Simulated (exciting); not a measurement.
Consider TiO2 (Rutile), space group P4_2/mnm.

```xyz
6
Lattice="4.5922 0.0000 0.0000 0.0000 4.5922 0.0000 0.0000 0.0000 2.9574" Properties=species:S:1:pos:R:3 pbc="T T T"
Ti    2.2961    2.2961    1.4787
Ti    0.0000    0.0000    0.0000
O     3.6965    0.8957    1.4787
O     3.1918    3.1918    0.0000
O     0.8957    3.6965    1.4787
O     1.4004    1.4004    0.0000
```

Absorber: atom 1, with 4 O at 1.95 Å and 2 O at 1.98 Å (octahedral, site symmetry mmm). Method: exciting, all-electron LAPW+lo, PBE, exchange and screened direct term (singlet BSE), 3×3×5 shifted k points, 33 conduction bands, |G+q| up to 3 bohr⁻¹, full RPA screening with nempty = 58, Lorentzian half width 0.47 eV.

Q: What does the Ti K spectrum look like, and is there a bound core exciton?

Bound core exciton? Undecided on this mesh: the first bright state (over 5 % of the brightest) lies at 0.24 eV from the Kohn–Sham onset and at 0.15 eV from the lowest bare transition of its own mesh; weaker or dark states reach down to -3.67 eV. Maxima (height): 0.4 eV (0.09), 3.2 eV (0.09), 9.7 eV (0.33), 15.7 eV (1.00), 20.3 eV (0.92) and 22.9 eV (0.76).

Energy from the Kohn–Sham onset, core level to the lowest empty state found on the meshes used; Im ε in relative units:

```csv
E (eV),Im ε
-1.5,0.01
-1.0,0.02
-0.5,0.04
0.0,0.07
0.5,0.09
1.0,0.07
1.5,0.05
2.0,0.04
2.5,0.06
3.0,0.08
3.5,0.09
4.0,0.07
4.5,0.05
5.0,0.04
5.5,0.03
6.0,0.04
6.5,0.05
7.0,0.06
7.5,0.10
8.0,0.12
8.5,0.19
9.0,0.27
9.5,0.32
10.0,0.32
10.5,0.29
11.0,0.26
11.5,0.30
12.0,0.37
12.5,0.40
13.0,0.40
13.5,0.40
14.0,0.41
14.5,0.49
15.0,0.75
15.5,0.98
16.0,0.92
16.5,0.76
17.0,0.70
17.5,0.70
18.0,0.69
18.5,0.68
19.0,0.74
19.5,0.86
20.0,0.90
20.5,0.89
21.0,0.86
21.5,0.83
22.0,0.73
22.5,0.74
23.0,0.75
23.5,0.71
24.0,0.63
24.5,0.46
```

With 45 k points the binding energies are rough, and fine structure above the first lines is partly noise of the mesh. Exchange and the short-range direct term aren't converged in the kernel cutoff. The zero comes from the unshifted 4×4×5 ground-state mesh; it is exact only where the band minimum lies on that mesh. Quadrupole transitions, which feed the pre-edge, are left out. The structure is a published determination, not relaxed.

Measured cost of this study's runs, whether or not they are used above (exciting, PBE, LAPW, TiO2, 6 atoms), all on 4 MPI ranks of Arm Neoverse V2, shared host:

| run | k-mesh | empty bands | runs | wall time |
| --- | --- | --- | --- | --- |
| SCF | 4×4×5 | – | 2 | 74 to 81 s each |
| core-level BSE | 3×3×5 | 33 | 1 | 12 min |

Each time is that of one step. Some steps read the files of earlier runs, which need not all be listed here.

[Banner, clock and machine lines of the logs are left out without a mark of their own.]

[Logs are printed without paths, hosts, clocks, repeated set-up lines and the standing remarks that a program may print on its own settings, such as how far it seeks lower states.]

[Hosts, paths, dates, database ids (printed as entryN), source tags and the programs' standing remarks are cut or masked in the printed files.]
